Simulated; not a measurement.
# Collinear magnetic orders of TiClO

Does TiClO prefer parallel or opposed moments?

Method: PBE with U = 3 eV on Ti d; plane-wave spin-polarised DFT, collinear, default PAW files, self-consistent single point.

The database entry behind the starting cell differs from later determinations by our own check (old inner coordinates), so it need not match the best structure at ambient conditions.

### Step 1. The starting structure

It takes space group Pmmn (No. 59, orthorhombic). The conventional cell has a = 3.380 Å, b = 3.790 Å, c = 8.030 Å, α = 90.00°, β = 90.00°, γ = 90.00°. Ti has 4 O at 1.95 to 2.26 Å and 2 Cl at 2.32 Å nearest. Nearest to Cl lie 2 Ti at 2.32 Å. O has 4 Ti at 1.95 to 2.26 Å nearest. Farther neighbours and most contacts between anions are not listed.

### Step 2. Order 1, typed as ferro ++

The first start has every moment pointing the same way.

File input.yaml:

```yaml
crystal:
  lattice:
    - [3.38, 0.0, 0.0]
    - [0.0, 3.79, 0.0]
    - [0.0, 0.0, 8.03]
  atoms:
    - { symbol: Ti, position: [0.0, 0.5, 0.122], spin: 1.0 }
    - { symbol: Ti, position: [0.5, 0.0, 0.878], spin: 1.0 }
    - { symbol: Cl, position: [0.5, 0.5, 0.32] }
    - { symbol: Cl, position: [0.0, 0.0, 0.68] }
    - { symbol: O, position: [0.5, 0.5, 0.935] }
    - { symbol: O, position: [0.0, 0.0, 0.065] }
magnetization:
  spin_polarized: true
kpoints:
  mp_grid: { grid: [8, 6, 4] }
hamiltonian:
  xc: pbe
  hubbard: { sites: [{ species: Ti, l: d, u_eff: 3.0 }] }
scf:
  occupations: { method: fermi_dirac, width: 0.1 }
checkpoint:
  write: ground.run
  compress: false
  write_wavefunctions: false
  write_every: 100000
```

Command:

```bash
$ dft run input.yaml --threads 4 --pin off --max-ram 8192MiB --backend cpu --events-out ev --progress --plain --runs-dir out
```

Numbers of over 12 decimals in the logs are rounded to 6 here.

The log of the run:

```text
Ti: projections on atomic orbitals take those of the free atom [Ne] 3s2 3p6 3d2 4s2, of charge +0.00 (hamiltonian.pseudopotentials.projection_atoms); the dataset's partial waves leave at most 4.1e-7 of an orbital's norm unspanned inside its sphere
Cl: projections on atomic orbitals take those of the free atom [Ne] 3s2 3p5, of charge +0.00 (hamiltonian.pseudopotentials.projection_atoms); the dataset's partial waves leave at most 2.1e-7 of an orbital's norm unspanned inside its sphere
O: projections on atomic orbitals take those of the free atom [He] 2s2 2p4, of charge +0.00 (hamiltonian.pseudopotentials.projection_atoms); the dataset's partial waves leave at most 1.9e-8 of an orbital's norm unspanned inside its sphere
Engine: dft, aarch64-unknown-linux-gnu
Pseudopotentials: kind: paw
Pseudopotential: Ti, paw, valence charge 12, recommended cutoff 420 eV (normal), Ti.paw
Pseudopotential: Cl, paw, valence charge 7, recommended cutoff 420 eV (normal), Cl.paw
Pseudopotential: O, paw, valence charge 6, recommended cutoff 420 eV (normal), O.paw
Functional definition: PBE
  parameter kappa = 0.804
  parameter beta = 0.066725
  exchange = pbe_x(kappa = kappa, mu = beta*pi^2/3)
  correlation = pbe_c(beta = beta)
Crystal: 6 atoms, lattice volume = 102.866 Å³
Basis set: ecut = 420 eV, 2029 PW (Γ)
Bands: 32, of which v1, the nominal top of the filled ones, is band 25 counted from 1 (24 counted from 0)
Symmetry: 8 space group operations
Space group: Pmmn (ITA 59), of the structure as read, at distance tolerance 4.7e-5 Å
Magnetic group: BNS 59.405 (UNI 503), of the structure as read, at distance tolerance 4.7e-5 Å
k-points: 60 of 192
Non-local potential: Ti, projectors of the file, l = 0: 3, l = 1: 2, l = 2: 3, l = 3: 1
Non-local potential: Cl, projectors of the file, l = 0: 2, l = 1: 2, l = 2: 2
Non-local potential: O, projectors of the file, l = 0: 2, l = 1: 2, l = 2: 1
PAW form: soft (Blöchl's): semilocal exchange-correlation on the pseudo side does not see the compensation charge
PAW one-centre angular grid: Ti, 590 points (default); XC on 64 Gauss nodes
PAW one-centre angular grid: Cl, 110 points (default); XC on 64 Gauss nodes
PAW one-centre angular grid: O, 110 points (default); XC on 64 Gauss nodes
Initial density: superposition of atomic densities (chi_scale 0.1, normalization cell, long waves kept (reshape's long-wave potential 0.46 eV rms))
Starting moments: Σ|m| = 2 μB on 2 of 6 sites
Initial wavefunctions: pseudopotential atomic-orbital guess
Functional: x = pbe(κ = 0.804, μ = 0.219515), c = pbe(β = 0.066725)
SCF iter   1: F=—  HF=-8301.457235 eV  |F-HF|=—  |Δ(HF+E_count)|=         —  Δρ=6.64e-2 (↑6.64e-2 ↓4.99e-2)  dr2=4.66e1  dr2_m=1.86e-1  M=1.999 μB ∫|m|=3.019 μB  β_m=1.00  ethr=3.10e-3  ⟨swp⟩=6.3  Hψ=16842  notcnv=0
preconditioner: auto → Kerker (q_TF=auto, 2.419 Å⁻¹)  [metal: Δε(μ)=0.000 eV  Ē_g=8.372 eV  σ=0.100 eV  W_gap=0.00  n_scr=22 (ndim 8)  ℏωp=21.3 eV  f_vac=0.078  D(μ)=6.12/eV (n_scr^D=56)]
spin=Collinear: Kerker preconditioning applied to the charge; magnetization (m = ρ↑ − ρ↓) channel mixes plain (no charge-response kernel on spin).
SCF iter   2: F=—  HF=-8298.423971 eV  |F-HF|=—  |Δ(HF+E_count)|=    3.03e0  Δρ=2.40e-2 (↑2.39e-2 ↓2.40e-2)  dr2=1.02e1  dr2_m=5.97e-2  M=2.000 μB ∫|m|=2.665 μB  β_m=0.30  ethr=3.10e-3  ⟨swp⟩=2.9  Hψ=8986  notcnv=0
SCF iter   3: F=—  HF=-8297.782081 eV  |F-HF|=—  |Δ(HF+E_count)|=   6.42e-1  Δρ=2.04e-2 (↑2.04e-2 ↓1.43e-2)  dr2=4.33e0  dr2_m=8.94e-2  M=2.000 μB ∫|m|=2.513 μB  β_m=0.30  ethr=3.10e-3  ⟨swp⟩=2.5  Hψ=6524  notcnv=0
SCF iter   4: F=—  HF=-8297.355957 eV  |F-HF|=—  |Δ(HF+E_count)|=   4.26e-1  Δρ=1.67e-2 (↑1.67e-2 ↓1.06e-2)  dr2=1.03e0  dr2_m=8.72e-2  M=2.000 μB ∫|m|=2.404 μB  β_m=0.30  ethr=3.10e-3  ⟨swp⟩=2.9  Hψ=6273  notcnv=0
SCF iter   5: F=—  HF=-8297.346310 eV  |F-HF|=—  |Δ(HF+E_count)|=   9.65e-3  Δρ=1.17e-2 (↑1.17e-2 ↓9.92e-3)  dr2=3.37e-1  dr2_m=7.55e-2  M=2.000 μB ∫|m|=2.363 μB  β_m=0.30  ethr=2.06e-3  ⟨swp⟩=2.8  Hψ=6986  notcnv=0
SCF iter   6: F=—  HF=-8297.509361 eV  |F-HF|=—  |Δ(HF+E_count)|=   1.63e-1  Δρ=9.91e-3 (↑8.46e-3 ↓9.91e-3)  dr2=1.07e-1  dr2_m=5.61e-2  M=2.000 μB ∫|m|=2.329 μB  β_m=0.30  ethr=6.74e-4  ⟨swp⟩=2.3  Hψ=6028  notcnv=0
SCF iter   7: F=—  HF=-8297.707897 eV  |F-HF|=—  |Δ(HF+E_count)|=   1.99e-1  Δρ=7.07e-3 (↑6.20e-3 ↓7.07e-3)  dr2=5.09e-2  dr2_m=3.61e-2  M=2.000 μB ∫|m|=2.298 μB  β_m=0.30  ethr=2.15e-4  ⟨swp⟩=2.2  Hψ=6547  notcnv=0
SCF iter   8: F=—  HF=-8297.813641 eV  |F-HF|=—  |Δ(HF+E_count)|=   1.06e-1  Δρ=5.19e-3 (↑4.78e-3 ↓5.19e-3)  dr2=7.09e-3  dr2_m=2.18e-2  M=2.000 μB ∫|m|=2.262 μB  β_m=0.30  ethr=1.02e-4  ⟨swp⟩=2.0  Hψ=6110  notcnv=0
Mixer restart at iter 8: flushing history
spin-set hold released at iteration 8 (site moments contracting): the magnetisation degrees of freedom join the quasi-Newton model from the next iteration; the mixer history was flushed
SCF iter   9: F=—  HF=-8297.867978 eV  |F-HF|=—  |Δ(HF+E_count)|=   5.43e-2  Δρ=3.86e-3 (↑3.72e-3 ↓3.86e-3)  dr2=4.68e-3  dr2_m=1.27e-2  M=2.000 μB ∫|m|=2.241 μB  β_m=0.65  ethr=1.42e-5  ⟨swp⟩=2.3  Hψ=5667  notcnv=0
[...]
SCF 1 converged in 17 iterations: F = -8297.932886 eV  dr2 = 2.59e-8
  greatest PAW one-centre occupation: 0.999 electrons in one spin orbital (limit 2), on the Ti atom at site 1 (counted from 0), in its partial waves of l = 0
Symmetry: 4 space group operations
k-points: 60 of 192 (time reversal used)
Initial density: read from a saved state, or passed on in memory by an earlier SCF of this step, an earlier step, the calling program or the single point that the run made first
Starting moments: Σ|m| = 2 μB on 2 of 6 sites; this step starts from the density that it was given
Initial wavefunctions: those read from a saved state, or passed on in memory by an earlier step or the calling program
iter 1 solved again at ethr=4.88e-11 eV; its pass at ethr=2.00e-6 eV (dr2=2.44e-8 eV) is discarded
SCF iter   1: F=—  HF=-8297.932886 eV  |F-HF|=—  |Δ(HF+E_count)|=         —  Δρ=1.24e-6 (↑1.24e-6 ↓1.03e-6)  dr2=2.41e-8  dr2_m=2.24e-10  M=2.000 μB ∫|m|=2.158 μB  ethr=4.88e-11  ⟨swp⟩=1.0  Hψ=20897  notcnv=0
preconditioner: auto → Resta (q_TF=auto, 2.419 Å⁻¹)  ε∞=5.4  [insulator: Δε(μ)=1.858 eV  Ē_g=10.137 eV  σ=0.100 eV  W_gap=1.00  n_scr=22 (ndim 8)  ℏωp=21.3 eV  f_vac=0.128  D(μ)=0.00/eV (n_scr^D=0)  ε∞_Penn≈5.4]
spin=Collinear: Resta preconditioning applied to the charge; magnetization (m = ρ↑ − ρ↓) channel mixes plain (no charge-response kernel on spin).
SCF iter   2: F=—  HF=-8297.932887 eV  |F-HF|=—  |Δ(HF+E_count)|=   7.13e-7  Δρ=2.92e-5 (↑2.92e-5 ↓1.71e-5)  dr2=4.20e-6  dr2_m=7.47e-8  M=2.000 μB ∫|m|=2.158 μB  ethr=2.00e-6  ⟨swp⟩=1.0  Hψ=15558  notcnv=0
SCF iter   3: F=—  HF=-8297.932886 eV  |F-HF|=—  |Δ(HF+E_count)|=   7.58e-7  Δρ=3.20e-6 (↑2.28e-6 ↓3.20e-6)  dr2=4.80e-8  dr2_m=1.89e-9  M=2.000 μB ∫|m|=2.158 μB  ethr=2.00e-10  ⟨swp⟩=1.9  Hψ=8592  notcnv=0
SCF iter   4: F=-8297.932886 eV  HF=-8297.932886 eV  |F-HF|=1.98e-10  |Δ(HF+E_count)|=   4.52e-8  Δρ=2.20e-7 (↑2.20e-7 ↓2.20e-7)  dr2=2.43e-10  dr2_m=2.98e-12  M=2.000 μB ∫|m|=2.158 μB  ethr=1.13e-10  ⟨swp⟩=1.0  Hψ=8160  notcnv=0
an SCF along what the orbitals of the run's state read of its open shells (or to have them read: on a GPU, or by another smearing), with 4 of the crystal's symmetry operations given up, reached no lower state that the run goes on to. This is no proof of a minimum
k-points: 78 of 192
iter 1 solved again at ethr=4.88e-11 eV; its pass at ethr=2.00e-6 eV (dr2=2.44e-8 eV) is discarded
SCF iter   1: F=—  HF=-8297.932886 eV  |F-HF|=—  |Δ(HF+E_count)|=         —  Δρ=1.24e-6 (↑1.24e-6 ↓1.03e-6)  dr2=2.41e-8  dr2_m=2.24e-10  M=2.000 μB ∫|m|=2.158 μB  ethr=4.88e-11  ⟨swp⟩=1.0  Hψ=27419  notcnv=0
spin=Collinear: Resta preconditioning applied to the charge; magnetization (m = ρ↑ − ρ↓) channel mixes plain (no charge-response kernel on spin).
SCF iter   2: F=—  HF=-8297.932887 eV  |F-HF|=—  |Δ(HF+E_count)|=   7.26e-7  Δρ=3.01e-5 (↑3.01e-5 ↓1.72e-5)  dr2=4.32e-6  dr2_m=8.41e-8  M=2.000 μB ∫|m|=2.158 μB  ethr=2.00e-6  ⟨swp⟩=1.0  Hψ=20376  notcnv=0
SCF iter   3: F=—  HF=-8297.932886 eV  |F-HF|=—  |Δ(HF+E_count)|=   7.73e-7  Δρ=3.33e-6 (↑2.33e-6 ↓3.33e-6)  dr2=5.28e-8  dr2_m=2.05e-9  M=2.000 μB ∫|m|=2.158 μB  ethr=2.00e-10  ⟨swp⟩=1.9  Hψ=11377  notcnv=0
SCF iter   4: F=-8297.932886 eV  HF=-8297.932886 eV  |F-HF|=2.22e-10  |Δ(HF+E_count)|=   4.66e-8  Δρ=2.33e-7 (↑2.30e-7 ↓2.33e-7)  dr2=2.70e-10  dr2_m=3.13e-12  M=2.000 μB ∫|m|=2.158 μB  ethr=1.23e-10  ⟨swp⟩=1.0  Hψ=10608  notcnv=0
an SCF along what the orbitals of the run's state read of its open shells (or to have them read: on a GPU, or by another smearing), with 4 of the crystal's symmetry operations given up (78 k-points in place of 60), reached no lower state that the run goes on to. This is no proof of a minimum
SCF converged after 17 iterations
Magnetization: 2.0000 μB (26.0000 up, 24.0000 down)
Absolute magnetization: 2.1386 μB (∫|ρ↑−ρ↓|, with the PAW one-centre terms)
Spin contamination: 0.0061 ħ² per cell (⟨S²⟩ above its minimum at these occupations)
Per-site moments (μB) at R_I (Å): [(0.681323, 0.804166), (0.681323, 0.804166), (0.00413368, 0.957143), (0.00413368, 0.957143), (-0.016923, 0.804166), (-0.016923, 0.804166)]
Free energy (F): -8297.932886 eV
Harris-Foulkes:  -8297.932886 eV  (|F-HF|=1.47e-8)
Internal energy: -8297.932842 eV  (E = F + TS)
E sigma→0 (E₀):  -8297.932864 eV
Entropy (-TS):   -0.000044 eV (-0.007 meV/atom)
Fermi energy:    7.656517 eV
--- Per-component energies (eV) ---
  E_band       = -524.142784
  E_kinetic    = 1222.541654
  E_local      = -5446.105945  (includes V_loc(G=0)·N_el)
  E_nonlocal   = 168.090245
  E_hartree    = 2308.045549
  E_xc         = -559.411577
  E_vxc        = -679.640668  (∫ρ·V_xc dr)
  E_hubbard    = 3.486132  (on-site DFT+U / exact-exchange correction)
  E_vhub       = -0.192047  (the Hubbard potential's part of the band-sum identity)
  E_paw        = -3729.477779  (= ΣΔE_a)
  E_vpaw       = -404.942947  (= ΣTr[D̂ρ^β])
  E_aug_tail   = 0.005437  (compensation charges beyond the density's cutoff)
  E_ewald      = -2265.106559
  E_smearing   = -0.000044  (= −TS)
  E_closure    = -0.000000  (closes the sum)
  Σ components = -8297.932886   (vs F -8297.932886, Δ=0.00e0)
Occupation matrices written to <dir>
```

The job ended after 64 s (4 threads of Arm Neoverse V1, shared host; peak memory 1.5 GiB; 4.1 min of CPU time).

Site moment by atom:

| atom | site moment (μB) |
| --- | --- |
| Ti1 | 0.681 |
| Ti2 | 0.681 |
| Cl3 | 0.004 |
| Cl4 | 0.004 |
| O5 | -0.017 |
| O6 | -0.017 |

The run ends ferromagnetic, with moments up to 0.681 μB.

### Step 3. Run 2 (antiferro +−)

Opposed moments come next; the k mesh has the same density, so that energies compare.

The shells start from the occupation matrices of the lowest run so far, in the hope that the orders share one orbital state.

File input.yaml:

```yaml
crystal:
  lattice:
    - [3.38, 0.0, 0.0]
    - [0.0, 3.79, 0.0]
    - [0.0, 0.0, 8.03]
  atoms:
    - { symbol: Ti, position: [0.0, 0.5, 0.122], spin: 1.0 }
    - { symbol: Ti, position: [0.5, 0.0, 0.878], spin: -1.0 }
    - { symbol: Cl, position: [0.5, 0.5, 0.32] }
    - { symbol: Cl, position: [0.0, 0.0, 0.68] }
    - { symbol: O, position: [0.5, 0.5, 0.935] }
    - { symbol: O, position: [0.0, 0.0, 0.065] }
magnetization:
  spin_polarized: true
kpoints:
  mp_grid: { grid: [8, 6, 4] }
hamiltonian:
  xc: pbe
  hubbard:
    occupation_matrices:
      a0_more:
        matrix:
          - [0.8297, 0.0, 0.0, -0.3, 0.0]
          - [0.0, 0.2051, 0.0, 0.0, 0.0]
          - [0.0, 0.0, 0.1291, 0.0, 0.0]
          - [-0.3, 0.0, 0.0, 0.4127, 0.0]
          - [0.0, 0.0, 0.0, 0.0, 0.1169]
      a0_less:
        matrix:
          - [0.0921, 0.0, 0.0, 0.0658, 0.0]
          - [0.0, 0.1911, 0.0, 0.0, 0.0]
          - [0.0, 0.0, 0.1132, 0.0, 0.0]
          - [0.0658, 0.0, 0.0, 0.1935, 0.0]
          - [0.0, 0.0, 0.0, 0.0, 0.1046]
      a1_more:
        matrix:
          - [0.8297, 0.0, 0.0, -0.3, 0.0]
          - [0.0, 0.2051, 0.0, 0.0, 0.0]
          - [0.0, 0.0, 0.1291, 0.0, 0.0]
          - [-0.3, 0.0, 0.0, 0.4127, 0.0]
          - [0.0, 0.0, 0.0, 0.0, 0.1169]
      a1_less:
        matrix:
          - [0.0921, 0.0, 0.0, 0.0658, 0.0]
          - [0.0, 0.1911, 0.0, 0.0, 0.0]
          - [0.0, 0.0, 0.1132, 0.0, 0.0]
          - [0.0658, 0.0, 0.0, 0.1935, 0.0]
          - [0.0, 0.0, 0.0, 0.0, 0.1046]
    sites:
      - { site: 0, l: d, u_eff: 3.0, starting_ns: [{ spin: up, occupation_matrix: a0_more }, { spin: down, occupation_matrix: a0_less }] }
      - { site: 1, l: d, u_eff: 3.0, starting_ns: [{ spin: up, occupation_matrix: a1_less }, { spin: down, occupation_matrix: a1_more }] }
scf:
  occupations: { method: fermi_dirac, width: 0.1 }
  lower_state_search: "off"
checkpoint:
  write: ground.run
  compress: false
  write_wavefunctions: false
  write_every: 100000
```

The log of the run:

```text
[...]
Crystal: 6 atoms, lattice volume = 102.866 Å³
Basis set: ecut = 420 eV, 2029 PW (Γ)
Bands: 32, of which v1, the nominal top of the filled ones, is band 25 counted from 1 (24 counted from 0)
Symmetry: 4 space group operations
[...]
k-points: 60 of 192 (time reversal used)
[...]
Starting moments: Σ|m| = 2 μB on 2 of 6 sites
Starting magnetic order: antiferromagnet; an inversion exchanges its spin sublattices: spin-degenerate at every k-point
[...]
SCF iter   1: F=—  HF=-8302.397607 eV  |F-HF|=—  |Δ(HF+E_count)|=         —  Δρ=5.95e-2 (↑5.95e-2 ↓5.95e-2)  dr2=4.06e1  dr2_m=3.94e-1  M=0.000 μB ∫|m|=2.483 μB  β_m=1.00  ethr=3.10e-3  ⟨swp⟩=6.3  Hψ=16946  notcnv=0
[...]
SCF iter  14: F=-8297.933879 eV  HF=-8297.933879 eV  |F-HF|=2.66e-9  |Δ(HF+E_count)|=   1.30e-7  Δρ=1.02e-6 (↑1.02e-6 ↓9.70e-7)  dr2=3.13e-9  dr2_m=3.29e-10  M=0.000 μB ∫|m|=2.158 μB  ethr=1.74e-10  ⟨swp⟩=1.0  Hψ=11030  notcnv=0
SCF 1 converged in 14 iterations: F = -8297.933879 eV  dr2 = 3.13e-9
[...]
SCF converged after 14 iterations
Magnetization: 0.0000 μB (25.0000 up, 25.0000 down)
Absolute magnetization: 2.1363 μB (∫|ρ↑−ρ↓|, with the PAW one-centre terms)
[...]
Per-site moments (μB) at R_I (Å): [(0.677547, 0.804166), (-0.677548, 0.804166), (0.00435121, 0.957143), (-0.00435114, 0.957143), (0.030075, 0.804166), (-0.030075, 0.804166)]
Free energy (F): -8297.933879 eV
[...]
Internal energy: -8297.933848 eV  (E = F + TS)
E sigma→0 (E₀):  -8297.933864 eV
Entropy (-TS):   -0.000031 eV (-0.005 meV/atom)
Fermi energy:    7.696185 eV
[...]
--- Specified on-site occupations, and those of the state reported ---
  electrons in the specified blocks: 4.7760 specified, 4.7744 found
  site 1 (l=d) ↓: largest change of an orbital's occupation 0.0034; electrons 1.6935 specified, 1.6897 found; spectral distance 0.0035
  site 0 (l=d) ↑: largest change of an orbital's occupation 0.0034; electrons 1.6935 specified, 1.6897 found; spectral distance 0.0035
[...]
Occupation matrices written to <dir>
```

The job ended after 16 s (4 threads; peak memory 0.64 GiB).

Site moment by atom:

| atom | site moment (μB) |
| --- | --- |
| Ti1 | 0.678 |
| Ti2 | -0.678 |
| Cl3 | 0.004 |
| Cl4 | -0.004 |
| O5 | 0.030 |
| O6 | -0.030 |

The run ends antiferromagnetic, with moments up to 0.678 μB, 0.165 meV an atom below the first run in free energy.

### Step 4. Run 3 (antiferro q=(1/2,1/2,0) +−+−)

Wavevectors q are in fractions of the reciprocal vectors of the first cell as typed.

To compare like with like, the orbital state of the lowest run so far is carried over.

The cell is doubled to 12 atoms to hold this order.

File input.yaml:

```yaml
crystal:
  lattice:
    - [6.76, 0.0, 0.0]
    - [3.38, 3.79, 0.0]
    - [0.0, 0.0, 8.03]
  atoms:
    - { symbol: Ti, position: [0.75, 0.5, 0.122], spin: 1.0 }
    - { symbol: Ti, position: [0.25, 0.5, 0.122], spin: -1.0 }
    - { symbol: Ti, position: [0.25, 0.0, 0.878], spin: 1.0 }
    - { symbol: Ti, position: [0.75, 0.0, 0.878], spin: -1.0 }
    - { symbol: Cl, position: [0.0, 0.5, 0.32] }
    - { symbol: Cl, position: [0.5, 0.5, 0.32] }
    - { symbol: Cl, position: [0.0, 0.0, 0.68] }
    - { symbol: Cl, position: [0.5, 0.0, 0.68] }
    - { symbol: O, position: [0.0, 0.5, 0.935] }
    - { symbol: O, position: [0.5, 0.5, 0.935] }
    - { symbol: O, position: [0.0, 0.0, 0.065] }
    - { symbol: O, position: [0.5, 0.0, 0.065] }
magnetization:
  spin_polarized: true
kpoints:
  mp_grid: { grid: [5, 6, 3] }
hamiltonian:
  xc: pbe
  hubbard:
    occupation_matrices:
      a0_more:
        matrix:
          - [0.8284, 0.0, 0.0, -0.3004, 0.0]
          - [0.0, 0.2047, 0.0, 0.0, 0.0]
          - [0.0, 0.0, 0.1257, 0.0, 0.0]
          - [-0.3004, 0.0, 0.0, 0.4133, 0.0]
          - [0.0, 0.0, 0.0, 0.0, 0.1176]
      a0_less:
        matrix:
          - [0.0915, 0.0, 0.0, 0.0659, 0.0]
          - [0.0, 0.1916, 0.0, 0.0, 0.0]
          - [0.0, 0.0, 0.1161, 0.0, 0.0]
          - [0.0659, 0.0, 0.0, 0.1941, 0.0]
          - [0.0, 0.0, 0.0, 0.0, 0.1041]
      a1_more:
        matrix:
          - [0.8284, 0.0, 0.0, -0.3004, 0.0]
          - [0.0, 0.2047, 0.0, 0.0, 0.0]
          - [0.0, 0.0, 0.1257, 0.0, 0.0]
          - [-0.3004, 0.0, 0.0, 0.4133, 0.0]
          - [0.0, 0.0, 0.0, 0.0, 0.1176]
      a1_less:
        matrix:
          - [0.0915, 0.0, 0.0, 0.0659, 0.0]
          - [0.0, 0.1916, 0.0, 0.0, 0.0]
          - [0.0, 0.0, 0.1161, 0.0, 0.0]
          - [0.0659, 0.0, 0.0, 0.1941, 0.0]
          - [0.0, 0.0, 0.0, 0.0, 0.1041]
    sites:
      - { site: 0, l: d, u_eff: 3.0, starting_ns: [{ spin: up, occupation_matrix: a0_more }, { spin: down, occupation_matrix: a0_less }] }
      - { site: 1, l: d, u_eff: 3.0, starting_ns: [{ spin: up, occupation_matrix: a0_less }, { spin: down, occupation_matrix: a0_more }] }
      - { site: 2, l: d, u_eff: 3.0, starting_ns: [{ spin: up, occupation_matrix: a1_more }, { spin: down, occupation_matrix: a1_less }] }
      - { site: 3, l: d, u_eff: 3.0, starting_ns: [{ spin: up, occupation_matrix: a1_less }, { spin: down, occupation_matrix: a1_more }] }
scf:
  occupations: { method: fermi_dirac, width: 0.1 }
  lower_state_search: "off"
checkpoint:
  write: ground.run
  compress: false
  write_wavefunctions: false
  write_every: 100000
```

The log of the run:

```text
[...]
Crystal: 12 atoms, lattice volume = 205.732 Å³
Basis set: ecut = 420 eV, 4037 PW (Γ)
Bands: 64, of which v1, the nominal top of the filled ones, is band 50 counted from 1 (49 counted from 0)
Symmetry: 4 space group operations
[...]
k-points: 32 of 90
[...]
Starting moments: Σ|m| = 4 μB on 4 of 12 sites
[...]
Free energy (F): -16595.956434 eV
[...]
Internal energy: -16595.956403 eV  (E = F + TS)
E sigma→0 (E₀):  -16595.956418 eV
Entropy (-TS):   -0.000032 eV (-0.003 meV/atom)
Fermi energy:    7.642242 eV
[...]
--- Specified on-site occupations, and those of the state reported ---
  electrons in the specified blocks: 9.5484 specified, 9.5566 found
[...]
Occupation matrices written to <dir>
[key lines of the parts left out:]
SCF converged after 16 iterations
Magnetization: 0.0000 μB (50.0000 up, 50.0000 down)
```

It took 14 s on 4 threads; peak memory 1.1 GiB.

Site moment by atom:

| atom | site moment (μB) |
| --- | --- |
| Ti1 | 0.657 |
| Ti2 | -0.657 |
| Ti3 | 0.657 |
| Ti4 | -0.657 |
| Cl5 | 0.000 |
| Cl6 | 0.000 |
| Cl7 | 0.000 |
| Cl8 | 0.000 |
| O9 | 0.000 |
| O10 | 0.000 |
| O11 | 0.000 |
| O12 | 0.000 |

The run ends antiferromagnetic, with moments up to 0.657 μB, 7.56 meV an atom below the first run in free energy.

(Part 1 of 2 ends here.)

[Logs and program files are shortened in this print: banners, set-up blocks, solver, clock and traceback lines can be left out without a mark of their own.]

[Logs are printed without paths, hosts, clocks, repeated set-up lines and the standing remarks that a program may print on its own settings, such as how far it seeks lower states.]

[Hosts, paths, dates, database ids (printed as entryN), source tags and the programs' standing remarks are cut or masked in the printed files.]

[Where a cell is said to come from a database of computed structures, the database is the Materials Project.]
